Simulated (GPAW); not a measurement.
# Mo L₃ ELNES/XANES of Mo on a W site in AlWO4 from DFT, part 3 of 3

Aim: near-edge spectra at the defect, next to it and farther off in Mo on a W site in AlWO4.

GPAW 26.7.0; X-ray absorption from dipole matrix elements to empty bands, plane-wave PAW LDA.

So far. Step 5 (Spectrum with XCH, Mo atom 1): Main maxima below 27 eV (height): 0.4 eV (3.67), 3.8 eV (4.12) and 18.4 eV (0.42). At an L edge the dipole rule selects empty d (and weakly s) states on the absorber, and the strong line at the onset measures the empty part of its d band.

## Step 7: Spectrum with XCH, O atom 17

The holes are 6.3 Å apart. The excited electron is kept in the cell, where it fills the lowest empty states and screens the hole. After the field has converged, empty bands are computed with the density fixed and the dipole matrix elements are summed.

The absorber has 1 Mo at 1.89 Å and 2 Al at 1.90 Å (distorted trigonal planar; 1.9 Å from the defect atom).

The input, xas.py:

```python
import numpy as np
from ase import Atoms
from ase.parallel import parprint, paropen
from gpaw import GPAW, PW, FermiDirac, Mixer, MixerDif, setup_paths
from gpaw.test import gen
setup_paths.insert(0, '.')
gen('O', name='fch1s', xcname='LDA', corehole=(1, 0, 1), write_xml=True)
from gpaw.mpi import world
world.barrier()

atoms = Atoms('MoW3Al4O16',
    cell=[[6.34346862, 0, 0],
     [0, -6.64345056, 0],
     [-3.17173431, 3.32172528, -5.64432692]],
    scaled_positions=[[0.8671812, 0.8670354, 0.7334287],
     [0.1333823, 0.1333112, 0.2649905],
     [0.3669629, 0.3665486, 0.7315573],
     [0.6350826, 0.6347434, 0.2689911],
     [0.5002153, 0.0001746, 0.9992867],
     [0.750529, 0.2496166, 0.4987676],
     [0.000455, 0.500018, 0.9988497],
     [0.2500927, 0.75063, 0.4994837],
     [0.501013, 0.6984623, 0.0002068],
     [0.7486384, 0.9682618, 0.4958291],
     [0.0013214, 0.2005727, 0.00116],
     [0.2511137, 0.4717264, 0.4996073],
     [0.5009143, 0.3027883, 0.0002648],
     [0.7480939, 0.5280134, 0.4958423],
     [0.0015035, 0.8017812, 0.0012024],
     [0.2504203, 0.0294746, 0.499556],
     [0.5772933, 0.8758721, 0.750015],
     [0.825429, 0.1247405, 0.2489923],
     [0.0755614, 0.3747706, 0.7486464],
     [0.3256152, 0.6250764, 0.2489912],
     [0.1739722, 0.875241, 0.7497849],
     [0.4252615, 0.1249189, 0.2489817],
     [0.6753463, 0.374744, 0.7488202],
     [0.9245048, 0.6249612, 0.2489071]],
    pbc=True)
atoms.calc = calc = GPAW(legacy_gpaw=True, mode=PW(450, force_complex_dtype=True), xc='LDA', setups={16: 'fch1s'},
    kpts={'size': (2, 2, 2), 'gamma': True}, occupations=FermiDirac(0.04),
    charge=-1, mixer=Mixer(0.1, 5, 50), maxiter=150,
    convergence={'density': 0.0001, 'eigenstates': 1e-6}, txt='scf.txt')
energy = atoms.get_potential_energy() + calc.get_reference_energy()
ef = calc.get_fermi_level()
out = dict(energy=energy, fermi=ef, forces=atoms.get_forces().tolist())
parprint(f'all-electron energy {energy:.4f} eV, Fermi level {ef:.4f} eV')
ev = np.array([[calc.get_eigenvalues(k, s) for k in range(len(calc.get_ibz_k_points()))] for s in range(calc.get_number_of_spins())])
out['homo'], out['lumo'], out['counts'] = ev[ev < ef].max(), ev[ev > ef].min(), sorted(set((ev < ef).sum((0, 2)).tolist()))
out['filled'] = (ev[:, 0] < ef).sum(1).tolist()

from ase.units import Ha
from gpaw.xas import dipole_matrix_elements
nb = int(calc.get_number_of_electrons() / 2) + 133
top, nb = nb, nb + 8 + nb // 12
nscf = calc.fixed_density(kpts={'size': (3, 3, 3), 'gamma': True}, nbands=nb,
    convergence={'bands': top, 'eigenstates': 5e-3}, maxiter=60, txt='nscf.txt')
cell = atoms.cell.array
ops = [cell.T @ U.T @ np.linalg.inv(cell.T) for U in nscf.wfs.kd.symmetry.op_scc]
filled = [82]  # bands filled in the ground state, by spin
E = np.arange(-6, 28, 0.1)
fwhm = np.interp(E, [4, 25], [0.9, 3.5])
Y, X, zero, highest = 0, 0, 1e9, 1e9
for spin in range(nscf.get_number_of_spins()):
    wfs = nscf.wfs
    mine = wfs.bd.get_slice()  # this rank's bands
    A = dipole_matrix_elements(wfs.setups[16])
    eps = np.zeros((wfs.kd.nibzkpts, nb))
    d = np.zeros((3, A.shape[1], wfs.kd.nibzkpts, nb), complex)
    for kpt in wfs.kpt_u:
        if kpt.s == spin and 16 in kpt.P_ani:
            eps[kpt.k, mine] = kpt.eps_n * Ha
            d[:, :, kpt.k, mine] = (kpt.weight * wfs.nspins / 2) ** 0.5 * np.inner(A, kpt.P_ani[16])
    world.sum(eps)
    world.sum(d)
    T = np.einsum('amkn,bmkn->abkn', d, d.conj()).real
    T = sum(np.einsum('ai,ijkn,bj->abkn', R, T, R) for R in ops) / len(ops)
    empty = np.ones_like(eps, bool) & (np.arange(nb) >= filled[spin])
    zero, highest = min(zero, eps[empty].min()), min(highest, eps[:, top - 1].min())
    lines = [(eps, T, empty)] if spin == 0 else lines + [(eps, T, empty)]
for eps, T, empty in lines:
    f = np.einsum('aakn->akn', T).reshape(3, -1)
    x = eps.ravel() - zero
    w = np.interp(x, E, fwhm) / 2.35482
    g = np.exp(-0.5 * ((E[:, None] - x) / w) ** 2) / (w * (2 * np.pi) ** 0.5)
    Y = Y + (f * empty.ravel()) @ g.T
    X = X + (f * ~empty.ravel()) @ g.T
out.update(E=E.round(2).tolist(), xas=Y.tolist(), xes=X.tolist(), zero=zero, valid=highest - zero, nk=len(eps), nb=nb)
for i in range(0, len(E), 10):
    parprint(f'{E[i]:7.2f}', *(f'{v:10.3e}' for v in Y[:, i]))
import json
with paropen('out.json', 'w') as f:
    json.dump(out, f)
```

Run with:

```console
OMP_NUM_THREADS=1 mpirun -n 4 gpaw python xas.py
```

Numbers of over 12 decimals in the logs are rounded to 6 here.

The program printed:

```text
Input parameters:
  charge: -1
  convergence: {density: 0.0001,
                eigenstates: 1e-06}
  kpts: {gamma: True,
         size: (2, 2, 2)}
  maxiter: 150
  mixer: {backend: pulay,
          beta: 0.1,
          method: separate,
          nmaxold: 5,
          weight: 50}
  mode: {ecut: 450.000000,
         force_complex_dtype: True,
         name: pw}
  occupations: {fixmagmom: False,
[...]
*p    :    -0.067100
*d    :     0.000000
--------------------------------

Diagonalizing with gridspacing h=0.050

state   all-electron     PAW
-------------------------------
2s:      -1.594915    -1.596334
2p:      -1.067100    -1.073375
*d:                   -0.060686
*f:                   -0.013559
-------------------------------
all-electron energy -1484003.6703 eV, Fermi level 8.6469 eV
[...]
26.00  3.921e-05  6.408e-05  6.986e-05
  27.00  3.510e-05  6.173e-05  6.124e-05
[key lines of the parts left out:]
Converged after 15 iterations.
Dipole moment: (-1.309405, -0.082068, 0.422637) |e|*Ang
Free energy:   -226.013316
Fermi level: 8.64690
```

Elapsed: 2.4 min, on 4 MPI ranks of AMD EPYC 7R43, shared host; peak memory 0.55 GiB.

The O K spectrum, O atom 17, excited-electron core hole (neutral cell) (energy from the bottom of the conduction band, which holds the excited electron; intensity scaled to a mean of 1 over the first 20 eV):

```csv
E (eV),isotropic,ε ∥ x,ε ∥ y,ε ∥ z
-2.0,0.00,0.00,0.00,0.00
-1.5,0.00,0.00,0.00,0.00
-1.0,0.00,0.00,0.00,0.01
-0.5,0.10,0.01,0.10,0.18
0.0,0.60,0.03,0.99,0.79
0.5,1.00,0.05,2.00,0.94
1.0,0.54,0.06,0.92,0.64
1.5,0.28,0.07,0.25,0.51
2.0,0.18,0.08,0.18,0.27
2.5,0.10,0.10,0.10,0.09
3.0,0.06,0.11,0.02,0.03
3.5,0.10,0.29,0.01,0.02
4.0,0.57,1.61,0.04,0.06
4.5,1.18,3.20,0.15,0.20
5.0,1.05,2.25,0.40,0.51
5.5,1.02,1.42,0.61,1.04
6.0,1.05,1.11,0.57,1.46
6.5,1.02,0.80,0.41,1.85
7.0,1.26,0.82,0.37,2.58
7.5,1.70,1.06,0.53,3.51
8.0,2.12,1.56,1.07,3.72
8.5,2.49,2.45,2.03,2.99
9.0,2.84,3.40,2.88,2.23
9.5,2.83,3.82,2.91,1.77
10.0,2.46,3.48,2.33,1.56
10.5,2.11,2.71,1.93,1.68
11.0,1.91,1.94,1.84,1.94
11.5,1.73,1.45,1.70,2.03
12.0,1.48,1.26,1.37,1.81
12.5,1.20,1.21,1.01,1.38
13.0,0.96,1.18,0.76,0.94
13.5,0.80,1.14,0.61,0.64
14.0,0.69,1.09,0.51,0.48
14.5,0.61,1.01,0.42,0.40
15.0,0.52,0.87,0.36,0.32
15.5,0.43,0.71,0.33,0.25
16.0,0.35,0.55,0.32,0.19
16.5,0.31,0.42,0.33,0.17
17.0,0.29,0.35,0.36,0.17
17.5,0.31,0.31,0.40,0.21
18.0,0.34,0.31,0.45,0.27
18.5,0.40,0.34,0.51,0.36
19.0,0.47,0.37,0.57,0.45
19.5,0.53,0.40,0.64,0.55
20.0,0.58,0.43,0.68,0.63
20.5,0.61,0.44,0.70,0.70
21.0,0.63,0.45,0.68,0.74
21.5,0.63,0.47,0.65,0.78
22.0,0.64,0.48,0.62,0.80
22.5,0.66,0.51,0.62,0.84
23.0,0.69,0.55,0.65,0.88
23.5,0.74,0.58,0.71,0.94
24.0,0.80,0.61,0.78,1.01
24.5,0.86,0.64,0.86,1.08
25.0,0.90,0.65,0.94,1.13
25.5,0.93,0.64,0.99,1.14
26.0,0.92,0.63,1.02,1.11
26.5,0.89,0.60,1.02,1.06
27.0,0.84,0.56,0.98,0.98
27.5,0.78,0.52,0.92,0.90
```

Main maxima below 24 eV (height): 0.4 eV (1.00), 4.6 eV (1.21) and 9.2 eV (2.90). A K edge sees empty p states; the first features are O p mixed into the empty d states of the Mo neighbours, and the broad ones above probably into the cations' higher empty bands.

The total-energy difference is 534.82 eV. One term is added: -8.83 eV, since the hole is spin-paired here and a spin-polarised one costs that much less in the free atom (computed apart). The photon energy is then 525.99 eV. The functional leaves an error in such absolute values: in the free atom LDA prices this hole 4.1 eV below PBE (computed apart), and PBE is itself good to a few eV.

## Step 8: Spectrum with XCH, O atom 20

The holes are 6.3 Å apart. The excited electron is kept in the cell, where it fills the lowest empty states and screens the hole. After the field has converged, empty bands are computed with the density fixed and the dipole matrix elements are summed.

The absorber has 2 Al at 1.90 Å and 1 W at 1.90 Å (distorted trigonal planar; 3.3 Å from the defect atom).

Changes to xas.py since step 7:

```diff
@@ -39,3 +39,3 @@
     pbc=True)
-atoms.calc = calc = GPAW(legacy_gpaw=True, mode=PW(450, force_complex_dtype=True), xc='LDA', setups={16: 'fch1s'},
+atoms.calc = calc = GPAW(legacy_gpaw=True, mode=PW(450, force_complex_dtype=True), xc='LDA', setups={19: 'fch1s'},
     kpts={'size': (2, 2, 2), 'gamma': True}, occupations=FermiDirac(0.04),
@@ -66,3 +66,3 @@
     mine = wfs.bd.get_slice()  # this rank's bands
-    A = dipole_matrix_elements(wfs.setups[16])
+    A = dipole_matrix_elements(wfs.setups[19])
     eps = np.zeros((wfs.kd.nibzkpts, nb))
@@ -70,5 +70,5 @@
     for kpt in wfs.kpt_u:
-        if kpt.s == spin and 16 in kpt.P_ani:
+        if kpt.s == spin and 19 in kpt.P_ani:
             eps[kpt.k, mine] = kpt.eps_n * Ha
-            d[:, :, kpt.k, mine] = (kpt.weight * wfs.nspins / 2) ** 0.5 * np.inner(A, kpt.P_ani[16])
+            d[:, :, kpt.k, mine] = (kpt.weight * wfs.nspins / 2) ** 0.5 * np.inner(A, kpt.P_ani[19])
     world.sum(eps)
```

The program printed:

```text
Input parameters:
  charge: -1
  convergence: {density: 0.0001,
                eigenstates: 1e-06}
  kpts: {gamma: True,
         size: (2, 2, 2)}
  maxiter: 150
  mixer: {backend: pulay,
          beta: 0.1,
          method: separate,
          nmaxold: 5,
          weight: 50}
  mode: {ecut: 450.000000,
         force_complex_dtype: True,
         name: pw}
  occupations: {fixmagmom: False,
[...]
*p    :    -0.067100
*d    :     0.000000
--------------------------------

Diagonalizing with gridspacing h=0.050

state   all-electron     PAW
-------------------------------
2s:      -1.594915    -1.596334
2p:      -1.067100    -1.073375
*d:                   -0.060686
*f:                   -0.013559
-------------------------------
all-electron energy -1484003.4140 eV, Fermi level 8.7325 eV
[...]
26.00  3.773e-05  6.312e-05  7.041e-05
  27.00  3.345e-05  6.079e-05  6.108e-05
[key lines of the parts left out:]
Converged after 17 iterations.
Dipole moment: (-1.122909, -0.436632, 1.161446) |e|*Ang
Free energy:   -225.753588
Fermi level: 8.73246
```

Run time: 2.7 min. Hardware: 4 MPI ranks; peak memory 0.55 GiB; 11 min of CPU time.

The O K spectrum, O atom 20, excited-electron core hole (neutral cell) (energy from the bottom of the conduction band, which holds the excited electron; intensity scaled to a mean of 1 over the first 20 eV):

```csv
E (eV),isotropic,ε ∥ x,ε ∥ y,ε ∥ z
-2.0,0.00,0.00,0.00,0.00
-1.4,0.00,0.00,0.00,0.00
-0.8,0.01,0.00,0.00,0.02
-0.2,0.16,0.01,0.18,0.27
0.4,0.67,0.05,1.26,0.71
1.0,0.88,0.10,1.38,1.15
1.6,0.49,0.07,0.75,0.64
2.2,0.16,0.07,0.28,0.13
2.8,0.05,0.07,0.06,0.03
3.4,0.04,0.09,0.02,0.02
4.0,0.27,0.54,0.17,0.11
4.6,0.64,1.23,0.34,0.34
5.2,1.12,2.15,0.38,0.84
5.8,1.40,2.71,0.33,1.17
6.4,1.28,1.88,0.31,1.65
7.0,1.48,1.26,0.36,2.82
7.6,1.97,1.37,0.68,3.85
8.2,2.36,2.09,1.61,3.39
8.8,2.81,3.30,2.78,2.33
9.4,2.92,4.10,2.92,1.74
10.0,2.47,3.74,2.17,1.49
10.6,2.05,2.70,1.81,1.65
11.2,1.81,1.85,1.72,1.86
11.8,1.56,1.55,1.40,1.74
12.4,1.24,1.46,0.97,1.29
13.0,0.94,1.31,0.69,0.82
13.6,0.73,1.09,0.55,0.54
14.2,0.57,0.84,0.44,0.42
14.8,0.44,0.62,0.36,0.34
15.4,0.34,0.44,0.31,0.25
16.0,0.27,0.33,0.30,0.19
16.6,0.25,0.26,0.32,0.16
17.2,0.26,0.24,0.37,0.18
17.8,0.30,0.25,0.43,0.23
18.4,0.37,0.29,0.50,0.32
19.0,0.45,0.34,0.58,0.43
19.6,0.52,0.38,0.63,0.54
20.2,0.56,0.40,0.66,0.63
20.8,0.58,0.42,0.64,0.70
21.4,0.59,0.43,0.60,0.75
22.0,0.61,0.46,0.58,0.78
22.6,0.64,0.49,0.60,0.83
23.2,0.70,0.54,0.65,0.90
23.8,0.77,0.58,0.74,0.98
24.4,0.83,0.61,0.83,1.07
25.0,0.88,0.62,0.91,1.12
25.6,0.90,0.61,0.97,1.13
26.2,0.88,0.58,0.99,1.08
26.8,0.83,0.54,0.96,0.99
27.4,0.76,0.49,0.91,0.89
```

Main maxima below 24 eV (height): 0.9 eV (0.89), 5.8 eV (1.40) and 9.2 eV (2.96). A K edge sees empty p states; the first features are O p mixed into the empty d states of the W neighbours, and the broad ones above probably into the cations' higher empty bands.

The total-energy difference is 535.08 eV. With the free-atom term of -8.83 eV for this edge, the photon energy is 526.25 eV.

## Step 9: The sites side by side

```csv
atom,surroundings,onset shift (eV),energy of the highest intensity below 24 eV
17,1 Mo at 1.89 Å and 2 Al at 1.90 Å (distorted trigonal planar; 1.9 Å from the defect atom),+0.00,9.2
20,2 Al at 1.90 Å and 1 W at 1.90 Å (distorted trigonal planar; 3.3 Å from the defect atom),+0.26,9.2
```

On one energy scale, from the first site's zero:

```csv
E (eV),atom 17,atom 20
-2.0,0.00,0.00
-1.0,0.00,0.00
0.0,0.60,0.13
1.0,0.54,0.88
2.0,0.18,0.38
3.0,0.06,0.06
4.0,0.57,0.14
5.0,1.05,0.74
6.0,1.05,1.40
7.0,1.26,1.33
8.0,2.12,2.07
9.0,2.84,2.77
10.0,2.46,2.69
11.0,1.91,1.99
12.0,1.48,1.59
13.0,0.96,1.06
14.0,0.69,0.68
15.0,0.52,0.45
16.0,0.35,0.30
17.0,0.29,0.25
18.0,0.34,0.30
19.0,0.47,0.41
20.0,0.58,0.53
21.0,0.63,0.58
22.0,0.64,0.60
23.0,0.69,0.65
24.0,0.80,0.76
25.0,0.90,0.87
26.0,0.92,0.90
27.0,0.84,0.83
```

## Step 10: Outcome

```
absorber and edge             : Mo L₃, atom 1 of the ground-state input (counted from 1)
surroundings                  : 2 O at 1.89 Å, 2 O at 1.98 Å and 2 O at 2.01 Å (distorted octahedral; the defect atom itself)
highest intensity below 24 eV : 3.8 eV above the zero, height 4.12
```

The Mo L₃ edge of atom 1, with 2 O at 1.89 Å, 2 O at 1.98 Å and 2 O at 2.01 Å (distorted octahedral; the defect atom itself), has its highest intensity of the first 24 eV at 3.8 eV above the zero, 4.1 times the mean level of the first 20 eV (Gaussian full width 1.78 eV up to 4 eV, rising linearly to 3.5 eV at 25 eV). The O K spectra of the 2 sites differ in shape by up to 14 % r.m.s. after the best shift, and their zeros spread over 0.26 eV. At the Mo L₃ edge of atom 1 polarisation matters most near 0.4 eV, where the curves differ by 2.7 on this scale. Only the L₃ part is meant: spin–orbit coupling of the core level isn't computed and the L₂ copy isn't added. The script folds with a Gaussian, whereas the core hole's own line is a Lorentzian, so the onset is too steep and the first peak too high. In so small a cell the defects form an ordered array, and no site is far from one. The holes are only 6.3 Å apart, so the shape is probably not converged with cell size; no larger cell was run here. The mesh is coarse (0.38 Å⁻¹ between points), so small maxima may be mesh ripples.

[Banner, clock and machine lines of the logs are left out without a mark of their own.]

[Logs are printed without paths, hosts, clocks, repeated set-up lines and the standing remarks that a program may print on its own settings, such as how far it seeks lower states.]

[Hosts, paths, dates, database ids (printed as entryN), source tags and the programs' standing remarks are cut or masked in the printed files.]

[Lists of maxima count a maximum above −3 eV only where it reaches 4 % of the highest in the window and stands out from its surroundings by 2 % of it (1.5 % where it reaches 55 %); shoulders and weaker maxima are passed over, and of the rest the first, up to two pre-edge ones and the few strongest are named.]
